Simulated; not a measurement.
# The vacancy V_O in SnO2 (P4_2/mnm) at charge +1

Aim: the structure, spin and electronic states of V_O in SnO2 (P4_2/mnm) with charge +1. The model is a cell of 72 host atoms with 1 O taken out.

Method: plane-wave PAW DFT, r2SCAN and PBEsol; relaxation and single points of a defect supercell at fixed charge in a uniform background.

## (1) The starting structure

The cell holds 71 atoms: 24 Sn and 47 O. Its edges and angles: a = 9.516 Å, b = 9.516 Å, c = 9.602 Å, α = 90.0°, β = 90.0°, γ = 90.0°. It derives from SnO2 (space group P4_2/mnm). Nearest the centre at fractional (0.403, 0.597, 0.500): Sn25 at 2.06 Å, Sn61 at 2.07 Å, Sn67 at 2.07 Å, O44 at 2.61 Å, O70 at 2.92 Å, O64 at 2.92 Å, O18 at 2.92 Å, O12 at 2.92 Å. The cell carries charge +1.

Known beforehand: the electronic dielectric constant, (4.60, 4.60, 4.91), and the static one, (13.48, 13.48, 10.42), from a response run on this crystal (DFPT, PBEsol) at that run's own cell.

The cell's shortest repeat is 9.5 Å.

Spin is on, and the cell's moment is fixed at 1 μB.

## (2) Relaxation, r2SCAN

Each atom starts 0.05 Å or so off its site in a random direction: a symmetric start keeps its symmetry, and would miss off-centre moves and Jahn–Teller distortions. Forces are taken at one point at (¼, ¼, ¼). The cell holds 1 electron fewer than the neutral one, with a uniform background that keeps it neutral on the whole. The electron count is odd, so at least one spin is unpaired; this run locks the moment at 1 μB.

Input file qp1_M1.relax/input.yaml:

```yaml
crystal:
  lattice:
    - [9.51550307, 0.0, 0.0]
    - [0.0, 9.51550307, 0.0]
    - [0.0, 0.0, 9.60204439]
  atoms:
    - { symbol: Sn, position: [0.25, 0.25, 0.16666667] }
    - { symbol: Sn, position: [0.0, 0.0, 0.0] }
    - { symbol: O, position: [0.09702862, 0.40297138, 0.16666667] }
    - { symbol: O, position: [0.40297138, 0.09702862, 0.16666667] }
    - { symbol: O, position: [0.15297138, 0.15297138, 0.0] }
    - { symbol: O, position: [0.34702862, 0.34702862, 0.0] }
    - { symbol: Sn, position: [0.25, 0.25, 0.5] }
    - { symbol: Sn, position: [0.0, 0.0, 0.33333333] }
    - { symbol: O, position: [0.09702862, 0.40297138, 0.5] }
    - { symbol: O, position: [0.40297138, 0.09702862, 0.5] }
    - { symbol: O, position: [0.15297138, 0.15297138, 0.33333333] }
    - { symbol: O, position: [0.34702862, 0.34702862, 0.33333333] }
    - { symbol: Sn, position: [0.25, 0.25, 0.83333333] }
    - { symbol: Sn, position: [0.0, 0.0, 0.66666667] }
    - { symbol: O, position: [0.09702862, 0.40297138, 0.83333333] }
    - { symbol: O, position: [0.40297138, 0.09702862, 0.83333333] }
    - { symbol: O, position: [0.15297138, 0.15297138, 0.66666667] }
    - { symbol: O, position: [0.34702862, 0.34702862, 0.66666667] }
    - { symbol: Sn, position: [0.25, 0.75, 0.16666667] }
    - { symbol: Sn, position: [0.0, 0.5, 0.0] }
    - { symbol: O, position: [0.09702862, 0.90297138, 0.16666667] }
    - { symbol: O, position: [0.40297138, 0.59702862, 0.16666667] }
    - { symbol: O, position: [0.15297138, 0.65297138, 0.0] }
    - { symbol: O, position: [0.34702862, 0.84702862, 0.0] }
    - { symbol: Sn, position: [0.25, 0.75, 0.5] }
    - { symbol: Sn, position: [0.0, 0.5, 0.33333333] }
    - { symbol: O, position: [0.09702862, 0.90297138, 0.5] }
    - { symbol: O, position: [0.15297138, 0.65297138, 0.33333333] }
    - { symbol: O, position: [0.34702862, 0.84702862, 0.33333333] }
    - { symbol: Sn, position: [0.25, 0.75, 0.83333333] }
    - { symbol: Sn, position: [0.0, 0.5, 0.66666667] }
    - { symbol: O, position: [0.09702862, 0.90297138, 0.83333333] }
    - { symbol: O, position: [0.40297138, 0.59702862, 0.83333333] }
    - { symbol: O, position: [0.15297138, 0.65297138, 0.66666667] }
    - { symbol: O, position: [0.34702862, 0.84702862, 0.66666667] }
    - { symbol: Sn, position: [0.75, 0.25, 0.16666667] }
    - { symbol: Sn, position: [0.5, 0.0, 0.0] }
    - { symbol: O, position: [0.59702862, 0.40297138, 0.16666667] }
    - { symbol: O, position: [0.90297138, 0.09702862, 0.16666667] }
    - { symbol: O, position: [0.65297138, 0.15297138, 0.0] }
    - { symbol: O, position: [0.84702862, 0.34702862, 0.0] }
    - { symbol: Sn, position: [0.75, 0.25, 0.5] }
    - { symbol: Sn, position: [0.5, 0.0, 0.33333333] }
    - { symbol: O, position: [0.59702862, 0.40297138, 0.5] }
    - { symbol: O, position: [0.90297138, 0.09702862, 0.5] }
    - { symbol: O, position: [0.65297138, 0.15297138, 0.33333333] }
    - { symbol: O, position: [0.84702862, 0.34702862, 0.33333333] }
    - { symbol: Sn, position: [0.75, 0.25, 0.83333333] }
    - { symbol: Sn, position: [0.5, 0.0, 0.66666667] }
    - { symbol: O, position: [0.59702862, 0.40297138, 0.83333333] }
    - { symbol: O, position: [0.90297138, 0.09702862, 0.83333333] }
    - { symbol: O, position: [0.65297138, 0.15297138, 0.66666667] }
    - { symbol: O, position: [0.84702862, 0.34702862, 0.66666667] }
    - { symbol: Sn, position: [0.75, 0.75, 0.16666667] }
    - { symbol: Sn, position: [0.5, 0.5, 0.0] }
    - { symbol: O, position: [0.59702862, 0.90297138, 0.16666667] }
    - { symbol: O, position: [0.90297138, 0.59702862, 0.16666667] }
    - { symbol: O, position: [0.65297138, 0.65297138, 0.0] }
    - { symbol: O, position: [0.84702862, 0.84702862, 0.0] }
    - { symbol: Sn, position: [0.75, 0.75, 0.5] }
    - { symbol: Sn, position: [0.5, 0.5, 0.33333333] }
    - { symbol: O, position: [0.59702862, 0.90297138, 0.5] }
    - { symbol: O, position: [0.90297138, 0.59702862, 0.5] }
    - { symbol: O, position: [0.65297138, 0.65297138, 0.33333333] }
    - { symbol: O, position: [0.84702862, 0.84702862, 0.33333333] }
    - { symbol: Sn, position: [0.75, 0.75, 0.83333333] }
    - { symbol: Sn, position: [0.5, 0.5, 0.66666667] }
    - { symbol: O, position: [0.59702862, 0.90297138, 0.83333333] }
    - { symbol: O, position: [0.90297138, 0.59702862, 0.83333333] }
    - { symbol: O, position: [0.65297138, 0.65297138, 0.66666667] }
    - { symbol: O, position: [0.84702862, 0.84702862, 0.66666667] }
  host:
    repeats: [2, 2, 3]
    atoms:
      - { symbol: Sn, position: [0.5, 0.5, 0.5] }
      - { symbol: Sn, position: [0.0, 0.0, 0.0] }
      - { symbol: O, position: [0.19405723, 0.80594277, 0.5] }
      - { symbol: O, position: [0.80594277, 0.19405723, 0.5] }
      - { symbol: O, position: [0.30594277, 0.30594277, 0.0] }
      - { symbol: O, position: [0.69405723, 0.69405723, 0.0] }
total_charge: 1
basis:
  ecutwfc: 500
  xc_grid: 2
hamiltonian:
  xc: r2scan
  pseudopotentials: { kind: paw, paw: { folder: soft_1 } }
kpoints:
  mp_grid: { grid: [1, 1, 1], shift: [0.25, 0.25, 0.25] }
magnetization:
  spin_polarized: true
  initial_magnetization: 1
  spin_locking: { lock_magnetization: hard }
scf:
  occupations: { method: fixed }
  max_iter: 60
output:
  forces: true
  charged_corrections:
    epsilon: [4.6, 4.6, 4.91]
    static_epsilon: [13.48, 13.48, 10.42]
    defect_position: [0.402971, 0.597029, 0.5]
relax:
  f_tol: 0.02
  max_steps: 80
  random_displacement: { amplitude: 0.05, seed: 6419 }
checkpoint:
  write: "../qp1_M1.relax.run"
  compress: false
  write_wavefunctions: true
  write_every: 100000
```

On the command line:

```
$ dft run input.yaml --threads 4 --pin off --max-ram 15073MiB --backend cpu --events-out ev --progress --plain --runs-dir out
```

Numbers of over 12 decimals in the logs are rounded to 6 here.

Log:

```text
[... repeated set-up lines and file paths are left out, and long positions are rounded to six places ...]
Warning: This run holds its total moment fixed (magnetization.spin_locking.lock_magnetization: hard) and mixes its density by anderson or broyden (scf.mixing.algorithm, typed or taken by auto). [...]
Engine: dft, aarch64-unknown-linux-gnu
Pseudopotentials: kind: paw
Pseudopotential: Sn, paw, valence charge 14, recommended cutoff 500 eV (meta_gga), soft_1/Sn.paw
Pseudopotential: O, paw, valence charge 6, recommended cutoff 500 eV (meta_gga), soft_1/O.paw
Functional definition: r2SCAN
  parameter k0 = 0.174
  parameter k1 = 0.065
  parameter a1 = 4.9479
  exchange = r2scan_x(k0 = k0, k1 = k1, a1 = a1)
  correlation = r2scan_c
Crystal: 71 atoms, lattice volume = 869.415 Å³
Basis set: ecut = 500 eV, 22119 PW (Γ), exchange–correlation on 144×144×144 points (8 copies of the dense FFT grid, shifted against one another)
Bands: 380, of which v1, the nominal top of the filled ones, is band 309 counted from 1 (308 counted from 0)
Symmetry: 1 space group operations
k-points: 1
Non-local potential: Sn, projectors of the file, l = 0: 2, l = 1: 2, l = 2: 2, l = 3: 1
Non-local potential: O, projectors of the file, l = 0: 2, l = 1: 2, l = 2: 1
PAW form: soft (Blöchl's): semilocal exchange-correlation on the pseudo side does not see the compensation charge
PAW frozen core: Sn, regenerated for the run's functional (the file was generated under x = pbe(κ = 0.804, μ = 0.219515), c = pbe(β = 0.066725))
PAW frozen core: O, regenerated for the run's functional (the file was generated under x = pbe(κ = 0.804, μ = 0.219515), c = pbe(β = 0.066725))
PAW one-centre angular grid: Sn, 590 points (default); XC on 160 Gauss nodes
PAW one-centre angular grid: O, 302 points (default); XC on 160 Gauss nodes
Initial density: superposition of atomic densities (chi_scale 0.1, normalization cell, long waves kept (reshape's long-wave potential 0.24 eV rms))
Starting moments: Σ|m| = 1 μB on 71 of 71 sites
Initial wavefunctions: pseudopotential atomic-orbital guess
Functional: x = r2scan, c = r2scan; τ floored in thin density (d = 2e-4 eV/Å³)
SCF iter   1: F=—  HF=-171673.069177 eV  |F-HF|=—  |Δ(HF+E_count)|=         —  Δρ=4.27e-2 (↑4.18e-2 ↓4.27e-2)  dr2=4.98e1  dr2_τ=1.51e0  dr2_m=4.60e-2  M=1.000 μB ∫|m|=1.028 μB  β_m=1.20  ethr=3.10e-3  ⟨swp⟩=4.0  Hψ=2411  notcnv=0  defer=138
preconditioner: auto → Resta (q_TF=auto, 2.577 Å⁻¹)  ε∞=3.2  [insulator: Δε(μ)=1.671 eV  Ē_g=21.091 eV  n_scr=250 (ndim 8)  ℏωp=31.3 eV  f_vac=0.000  ε∞_Penn≈3.2]
spin=Collinear: Resta preconditioning applied to the charge; magnetization (m = ρ↑ − ρ↓) channel mixes plain (no charge-response kernel on spin).
SCF iter   2: F=—  HF=-171668.571037 eV  |F-HF|=—  |Δ(HF+E_count)|=    4.50e0  Δρ=2.73e-2 (↑2.73e-2 ↓2.71e-2)  dr2=1.85e1  dr2_τ=1.30e-1  dr2_m=8.98e-4  M=1.000 μB ∫|m|=1.109 μB  β_m=1.20  ethr=3.10e-3  ⟨swp⟩=3.0  Hψ=1444  notcnv=0  defer=136  κ⁻¹=1.0e0(r=1)
SCF iter   3: F=—  HF=-171668.681164 eV  |F-HF|=—  |Δ(HF+E_count)|=   1.10e-1  Δρ=1.38e-2 (↑1.36e-2 ↓1.38e-2)  dr2=3.36e0  dr2_τ=4.57e-2  dr2_m=6.75e-4  M=1.000 μB ∫|m|=1.128 μB  β_m=1.20  ethr=3.00e-3  ⟨swp⟩=3.0  Hψ=1348  notcnv=0  defer=136  κ⁻¹=8.3e-2(r=2)
SCF iter   4: F=—  HF=-171668.934145 eV  |F-HF|=—  |Δ(HF+E_count)|=   2.53e-1  Δρ=6.41e-3 (↑6.41e-3 ↓6.40e-3)  dr2=6.07e-1  dr2_τ=1.54e-2  dr2_m=2.59e-4  M=1.000 μB ∫|m|=1.117 μB  β_m=1.20  ethr=5.44e-4  ⟨swp⟩=3.0  Hψ=1248  notcnv=0  defer=139  κ⁻¹=1.4e-2(r=3)
SCF iter   5: F=—  HF=-171669.032688 eV  |F-HF|=—  |Δ(HF+E_count)|=   9.85e-2  Δρ=1.38e-3 (↑1.38e-3 ↓1.34e-3)  dr2=3.18e-2  dr2_τ=7.86e-4  dr2_m=1.68e-4  M=1.000 μB ∫|m|=1.123 μB  β_m=1.20  ethr=9.84e-5  ⟨swp⟩=2.0  Hψ=834  notcnv=0  defer=139  κ⁻¹=3.5e-4(r=4)
SCF iter   6: F=—  HF=-171669.050809 eV  |F-HF|=—  |Δ(HF+E_count)|=   1.81e-2  Δρ=6.90e-4 (↑6.13e-4 ↓6.90e-4)  dr2=6.29e-3  dr2_τ=1.63e-4  dr2_m=2.02e-4  M=1.000 μB ∫|m|=1.125 μB  β_m=1.20  ethr=5.15e-6  ⟨swp⟩=2.0  Hψ=1197  notcnv=0  defer=139  κ⁻¹=1.8e-4(r=5)
SCF iter   7: F=—  HF=-171669.056520 eV  |F-HF|=—  |Δ(HF+E_count)|=   5.71e-3  Δρ=2.45e-4 (↑2.43e-4 ↓2.45e-4)  dr2=9.63e-4  dr2_τ=2.56e-5  dr2_m=7.18e-6  M=1.000 μB ∫|m|=1.121 μB  β_m=1.20  ethr=1.02e-6  ⟨swp⟩=2.0  Hψ=1381  notcnv=0  defer=139  κ⁻¹=2.7e-5(r=6)
SCF iter   8: F=—  HF=-171669.056571 eV  |F-HF|=—  |Δ(HF+E_count)|=   5.08e-5  Δρ=1.04e-4 (↑1.04e-4 ↓9.81e-5)  dr2=2.23e-4  dr2_τ=4.52e-6  dr2_m=1.53e-6  M=1.000 μB ∫|m|=1.119 μB  β_m=1.20  ethr=1.56e-7  ⟨swp⟩=2.0  Hψ=1078  notcnv=0  defer=139  κ⁻¹=6.2e-6(r=7)
SCF iter   9: F=—  HF=-171669.056594 eV  |F-HF|=—  |Δ(HF+E_count)|=   2.27e-5  Δρ=2.87e-5 (↑2.80e-5 ↓2.87e-5)  dr2=1.64e-5  dr2_τ=3.87e-7  dr2_m=3.78e-7  M=1.000 μB ∫|m|=1.119 μB  β_m=1.20  ethr=3.61e-8  ⟨swp⟩=2.0  Hψ=1244  notcnv=0  defer=139  κ⁻¹=1.0e-6(r=8)
SCF iter  10: F=-171669.056611 eV  HF=-171669.056610 eV  |F-HF|=9.50e-7  |Δ(HF+E_count)|=   1.59e-5  Δρ=1.68e-5 (↑1.67e-5 ↓1.68e-5)  dr2=4.30e-6  dr2_τ=1.46e-7  dr2_m=3.06e-8  M=1.000 μB ∫|m|=1.119 μB  ethr=1.62e-9  ⟨swp⟩=3.5  Hψ=1953  notcnv=0
SCF 1 converged in 10 iterations: F = -171669.056611 eV  dr2 = 4.30e-6
  greatest PAW one-centre occupation: 0.995 electrons in one spin orbital (limit 2), on the Sn atom at site 7 (counted from 0), in its partial waves of l = 2
relax step   1: F+E_penalty+E_count = -171669.05661073 eV  Δ(F+E_penalty+E_count) = +0.000e0 eV  max|allowed force component| = 2.630e0 eV/Å  Δτ_max = 0.0000 Å  (10 SCF iters, dr2 threshold 1.00e-5 eV, accepted)
[... the SCF cycles and remarks between the steps are left out from here to the last step ...]
relax step   2: F+E_penalty+E_count = -171670.55632525 eV  Δ(F+E_penalty+E_count) = -1.500e0 eV  max|allowed force component| = 7.475e-1 eV/Å  Δτ_max = 0.1126 Å  (7 SCF iters, dr2 threshold 1.00e-4 eV, accepted)
relax step   3: F+E_penalty+E_count = -171670.81059623 eV  Δ(F+E_penalty+E_count) = -2.543e-1 eV  max|allowed force component| = 5.238e-2 eV/Å  Δτ_max = 0.0575 Å  (7 SCF iters, dr2 threshold 3.49e-5 eV, accepted)
SCF iter   1: F=—  HF=-171670.809584 eV  |F-HF|=—  |Δ(HF+E_count)|=         —  Δρ=3.18e-4 (↑3.18e-4 ↓3.17e-4)  dr2=1.75e-3  dr2_τ=3.83e-3  dr2_m=1.69e-5  M=1.000 μB ∫|m|=1.097 μB  β_m=1.20  ethr=3.14e-6  ⟨swp⟩=5.0  Hψ=1700  notcnv=0  defer=139
SCF iter   2: F=—  HF=-171670.810931 eV  |F-HF|=—  |Δ(HF+E_count)|=   1.35e-3  Δρ=2.07e-4 (↑2.07e-4 ↓2.06e-4)  dr2=7.05e-4  dr2_τ=9.14e-6  dr2_m=5.84e-7  M=1.000 μB ∫|m|=1.097 μB  β_m=1.20  ethr=2.83e-7  ⟨swp⟩=2.0  Hψ=1445  notcnv=0  defer=139  κ⁻¹=1.0e0(r=1)
SCF iter   3: F=—  HF=-171670.810891 eV  |F-HF|=—  |Δ(HF+E_count)|=   4.02e-5  Δρ=1.18e-4 (↑1.16e-4 ↓1.18e-4)  dr2=2.28e-4  dr2_τ=3.97e-6  dr2_m=1.99e-7  M=1.000 μB ∫|m|=1.097 μB  β_m=1.20  ethr=1.14e-7  ⟨swp⟩=2.0  Hψ=929  notcnv=0  defer=133  κ⁻¹=3.5e-2(r=2)
SCF iter   4: F=—  HF=-171670.810978 eV  |F-HF|=—  |Δ(HF+E_count)|=   8.66e-5  Δρ=3.67e-5 (↑3.61e-5 ↓3.67e-5)  dr2=3.55e-5  dr2_τ=3.65e-7  dr2_m=4.29e-8  M=1.000 μB ∫|m|=1.097 μB  β_m=1.20  ethr=3.69e-8  ⟨swp⟩=2.0  Hψ=1120  notcnv=0  defer=132  κ⁻¹=1.2e-3(r=3)
SCF iter   5: F=—  HF=-171670.812055 eV  |F-HF|=—  |Δ(HF+E_count)|=   1.08e-3  Δρ=1.96e-5 (↑1.96e-5 ↓1.89e-5)  dr2=1.08e-5  dr2_τ=1.11e-7  dr2_m=6.51e-8  M=1.000 μB ∫|m|=1.097 μB  β_m=1.20  ethr=5.76e-9  ⟨swp⟩=2.5  Hψ=1245  notcnv=0  defer=132  κ⁻¹=6.7e-4(r=4)
SCF iter   6: F=—  HF=-171670.812058 eV  |F-HF|=—  |Δ(HF+E_count)|=   2.39e-6  Δρ=6.22e-6 (↑5.81e-6 ↓6.22e-6)  dr2=9.04e-7  dr2_τ=1.48e-8  dr2_m=1.88e-8  M=1.000 μB ∫|m|=1.097 μB  β_m=1.20  ethr=1.76e-9  ⟨swp⟩=2.5  Hψ=1243  notcnv=0  defer=132  κ⁻¹=2.2e-4(r=5)
SCF iter   7: F=—  HF=-171670.812058 eV  |F-HF|=—  |Δ(HF+E_count)|=   1.80e-7  Δρ=3.11e-6 (↑3.09e-6 ↓3.11e-6)  dr2=1.70e-7  dr2_τ=4.11e-9  dr2_m=2.09e-9  M=1.000 μB ∫|m|=1.097 μB  β_m=1.20  ethr=1.46e-10  ⟨swp⟩=2.0  Hψ=1212  notcnv=0  defer=132  κ⁻¹=3.4e-5(r=6)
SCF iter   8: F=-171670.812058 eV  HF=-171670.812058 eV  |F-HF|=1.42e-7  |Δ(HF+E_count)|=   1.98e-7  Δρ=2.14e-6 (↑2.12e-6 ↓2.14e-6)  dr2=7.73e-8  dr2_τ=1.66e-9  dr2_m=2.15e-10  M=1.000 μB ∫|m|=1.097 μB  ethr=1.62e-11  ⟨swp⟩=3.5  Hψ=2002  notcnv=0
SCF 4 converged in 8 iterations: F = -171670.812058 eV  dr2 = 7.73e-8
relax step   4: F+E_penalty+E_count = -171670.81205834 eV  Δ(F+E_penalty+E_count) = -1.462e-3 eV  max|allowed force component| = 1.211e-2 eV/Å  Δτ_max = 0.0065 Å  (8 SCF iters, accepted)
NSCF: frozen V_eff on 1 k-points
the band table was solved once a step of the walk had ended and its energy, with any forces and stress, was formed, with the checks that follow a solve (3314 applications of the Hamiltonian). They found nothing against the state; [...]
iter 1 solved again at ethr=1.26e-11 eV; its pass at ethr=3.10e-3 eV (dr2=7.75e-8 eV) is discarded
SCF iter   1: F=—  HF=-171670.812058 eV  |F-HF|=—  |Δ(HF+E_count)|=         —  Δρ=2.14e-6 (↑2.11e-6 ↓2.14e-6)  dr2=7.74e-8  dr2_τ=1.66e-9  dr2_m=2.15e-10  M=1.000 μB ∫|m|=1.097 μB  β_m=1.20  ethr=1.26e-11  ⟨swp⟩=1.0  Hψ=2108  notcnv=0
SCF iter   2: F=-171670.812058 eV  HF=-171670.812058 eV  |F-HF|=7.91e-8  |Δ(HF+E_count)|=   7.58e-8  Δρ=1.61e-6 (↑1.61e-6 ↓1.61e-6)  dr2=4.76e-8  dr2_τ=9.29e-10  dr2_m=1.12e-11  M=1.000 μB ∫|m|=1.097 μB  ethr=1.25e-11  ⟨swp⟩=3.0  Hψ=1543  notcnv=0
SCF 5 converged in 2 iterations: F = -171670.812058 eV  dr2 = 4.76e-8
NSCF: frozen V_eff on 1 k-points
the band table was solved once a step of the walk had ended and its energy, with any forces and stress, was formed, with the checks that follow a solve (2433 applications of the Hamiltonian). They found nothing against the state; [...]
SCF converged after 2 iterations
Stability not checked: this state was not tested for a lower state beside it, because the mixer in use, unlike msr1, does not test its closes by its own steps (another_mixer; see scf.mixing.algorithm and scf.lower_state_search)
Magnetization: 1.0000 μB (309.0000 up, 308.0000 down)
Absolute magnetization: 1.1053 μB (∫|ρ↑−ρ↓|, with the PAW one-centre terms)
Spin contamination: 0.0028 ħ² per cell (⟨S²⟩ above its minimum at these occupations)
Per-site moments (μB) at R_I (Å): [(0.00163846, 0.848239), (0.000464514, 0.847423), (0.00176953, 0.848239), [... 68 left out ...]
Free energy (F): -171670.812058 eV
Harris-Foulkes:  -171670.812058 eV  (|F-HF|=7.91e-8)
Internal energy: -171670.812058 eV  (E = F + TS)
E sigma→0 (E₀):  -171670.812058 eV
Fermi energy:    10.231466 (↑ 10.231466, ↓ 8.659226) eV
--- Per-component energies (eV) ---
  E_band       = -1997.453867
  E_kinetic    = 12068.020689
  E_local      = -38562.251124  (includes V_loc(G=0)·N_el)
  E_nonlocal   = 5919.739847
  E_hartree    = 17621.871820
  E_xc         = -6072.984225
  E_vxc        = -6793.402751  (∫ρ·V_xc dr)
  E_paw        = -113353.324754  (= ΣΔE_a)
  E_vpaw       = -10299.577303  (= ΣTr[D̂ρ^β])
  E_aug_tail   = 0.014566  (compensation charges beyond the density's cutoff)
  E_vtau       = 426.257686  (kinetic-family band-sum trace: ∫τ·v_τ [+ j·A + Jᵃ·Aᵃ] dr)
  E_ewald      = -49308.045353
  E_core_change = 16.146476  (= ΣΔE_core)
  E_smearing   = -0.000000  (= −TS)
  E_closure    = 0.000000  (closes the sum)
  E_deformation_potential = 17.544838  (in the stress; not in F)
  Σ components = -171670.812058   (vs F -171670.812058, Δ=0.00e0)
--- Forces (eV/Å), atoms counted from 1 ---
  atom   1  Sn     0.00237922     0.00071462     0.00170348
  atom   2  Sn     0.00139820    -0.00298236     0.00037815
  [... 15 atoms left out ...]
  atom  18  O     -0.00761451    -0.00687530     0.00364833
  [... 6 atoms left out ...]
  atom  25  Sn    -0.00655518     0.01064405     0.00097359
  [... 2 atoms left out ...]
  atom  28  O      0.00488579     0.00622417     0.00568448
  [... 5 atoms left out ...]
  atom  34  O      0.00364274     0.00569950    -0.00472240
  atom  35  O     -0.00373407    -0.00367802    -0.00602595
  [... 8 atoms left out ...]
  atom  44  O      0.01000604    -0.00817287    -0.00178826
  [... 16 atoms left out ...]
  atom  61  Sn     0.00101754     0.00037051     0.01043351
  [... 2 atoms left out ...]
  atom  64  O      0.00202492     0.00227841    -0.00061116
  [... 2 atoms left out ...]
  atom  67  Sn    -0.00246085     0.00180648    -0.01210638
  [... 2 atoms left out ...]
  atom  70  O      0.00614976     0.00554218     0.00216480
  [... 1 atom left out ...]
  max |Σ_I F_I| component: 3.47e-4 eV/Å
--- Charged-cell corrections in eV (Makov–Payne, q = +1.000 e, ε = [13.480, 13.480, 10.420]) ---
  F (periodic)     = -171670.812058  (uncorrected; the corrections below are reported, never added to it)
  E_corr1          = +0.171879  (monopole, q²α_M/2ε̄L, of the cell on which ε is isotropic)
  F Makov-Payne    = -171670.640179  (F + E_corr1; no measured alignment; for a localised charge, not one spread in a band: unchecked)
  no potential alignment in this run, which stands beside a crystal: run the host's input off dft write-host-input, and read the two finished runs by dft place-levels (neither reads a slab, a wire or a sheet, whose cell leaves a vacuum)
--- Band table (eV) ---
  k-point 0 ↑: bands = ["-12.8789", "-12.8376", "-12.7902", "-12.7349", [... 372 left out ...] "20.6522", "20.7010", "20.7862", "20.8121"]
  k-point 0 ↓: bands = ["-12.8557", "-12.8255", "-12.7773", "-12.7185", [... 372 left out ...] "20.6728", "20.7269", "20.7992", "20.8296"]
--- Relaxed structure (4 steps of the walk, 4 accepted, 0 SCFs on fresh bases) ---
  F+E_penalty+E_count = -171670.81205834 eV   max|allowed force component| = 1.211e-2 eV/Å
  atoms:
    - { symbol: Sn, position: [0.249542, 0.249691, 0.166499] }
    - { symbol: Sn, position: [0.002657, -0.002848, 0.000100] }
    [... 15 atoms left out ...]
    - { symbol: O, position: [0.345850, 0.350169, 0.664814] }
    [... 6 atoms left out ...]
    - { symbol: Sn, position: [0.241538, 0.758193, 0.500088] }
    [... 2 atoms left out ...]
    - { symbol: O, position: [0.158755, 0.648319, 0.336276] }
    [... 5 atoms left out ...]
    - { symbol: O, position: [0.159019, 0.648079, 0.663788] }
    - { symbol: O, position: [0.351443, 0.841017, 0.663891] }
    [... 8 atoms left out ...]
    - { symbol: O, position: [0.593896, 0.405870, 0.500123] }
    [... 16 atoms left out ...]
    - { symbol: Sn, position: [0.504568, 0.495142, 0.327857] }
    [... 2 atoms left out ...]
    - { symbol: O, position: [0.649691, 0.653994, 0.335374] }
    [... 2 atoms left out ...]
    - { symbol: Sn, position: [0.504770, 0.495152, 0.672434] }
    [... 2 atoms left out ...]
    - { symbol: O, position: [0.649949, 0.653913, 0.664778] }
    [... 1 atom left out ...]
```

Wall time 4.3 min (4 threads of Arm Neoverse V2, shared host); peak memory 4.8 GiB; 17 min of CPU time.

(Continued in part 2 of 2.)

[Logs are printed without paths, hosts, clocks, repeated set-up lines and the standing remarks that a program may print on its own settings, such as how far it seeks lower states.]

[Hosts, paths, dates, database ids (printed as entryN), source tags and the programs' standing remarks are cut or masked in the printed files.]

[A defect's name tells the site on which it was built; relaxed atoms can leave that site.]

[For some hosts the program warned that the k-mesh of the response run may be too coarse for force constants and the static dielectric constant; such warnings are not shown here.]
